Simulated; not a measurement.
## K2Se: electronic free energy of the static lattice less the lowest against volume, fitted and tested on a withheld row

System: K2Se, 2 K and 1 Se in the cell, space group Fm-3m. From the study “K2Se: band edges against volume”.

Method: DFT LDA, scalar-relativistic, plane waves, PAW. Settings shared by all rows: cutoff 420 eV, 6×6×6 k-mesh, Gaussian occupations, smearing width 0.02 eV. A parabola through the 4 points from -1.1 to 1.4 GPa with the conduction minimum at Γ gives a gap of 2.07 eV and a slope of 102 meV/GPa at zero pressure. Semilocal functionals usually give gaps that are too small, and light masses that are too light along with them. Spin–orbit coupling is left out, which can shift and split bands of the heavier elements.

Each row is one run; the cell is scaled evenly and the fractional positions agree within 0.0002.

Computed values, one withheld (times on 4 threads of Arm Neoverse V1, shared host):

| volume (Å³/atom) | electronic free energy of the static lattice less the lowest (meV/atom) | time |
| --- | --- | --- |
| 29.344 | 64.59 | 0.85 s |
| 31.07 | ? | 0.68 s |
| 32.451 | 6.90 | 0.68 s |
| 33.487 | 0.14 | 0.68 s |
| 35.558 | 0.00 | 0.7 s |
| 36.594 | 5.30 | 0.87 s |

Choose a law, fit it, and give the withheld electronic free energy of the static lattice less the lowest (volume = 31.07 Å³/atom).

**Law.** Energy against volume follows the Birch–Murnaghan form, which is a polynomial in the Eulerian strain: second order (which fixes B′ at 4), a parabola in t = (V/33.487)^(−2/3) − 1. In symbols, E = c0 + c1 t + c2 t², with electronic free energy of the static lattice less the lowest in meV/atom.

**Fit.** Least squares on 5 rows gives c0 = 0.098911, c1 = 212.697 and c2 = 5300.46.

| volume (Å³/atom) | t | computed | fit | computed − fit |
| --- | --- | --- | --- | --- |
| 29.344 | 0.092039 | 64.59 | 64.576 | 0.014 |
| 32.451 | 0.021172 | 6.90 | 6.978 | -0.078 |
| 33.487 | 0 | 0.14 | 0.099 | 0.041 |
| 35.558 | -0.039216 | 0.00 | -0.091 | 0.091 |
| 36.594 | -0.057436 | 5.30 | 5.368 | -0.068 |

The slope vanishes at t = -0.02006, so the minimum lies at V = 33.487 × (1 + t)^(−3/2) = 34.52 Å³/atom. There B = V d²E/dV² = (4/9)(1 + t)² (d²E/dt²) / V = 21 GPa.

**Prediction.** At volume = 31.07 Å³/atom, t = 0.051211, so the law predicts 24.892 meV/atom. The computed value is 24.69 meV/atom, 0.202 below the prediction. The row lies between fitted rows, so this is an interpolation. The miss is 3.1 times the rms residual of the fit, 0.065.

[Hosts, paths, dates, database ids (printed as entryN), source tags and the programs' standing remarks are cut or masked in the printed files.]
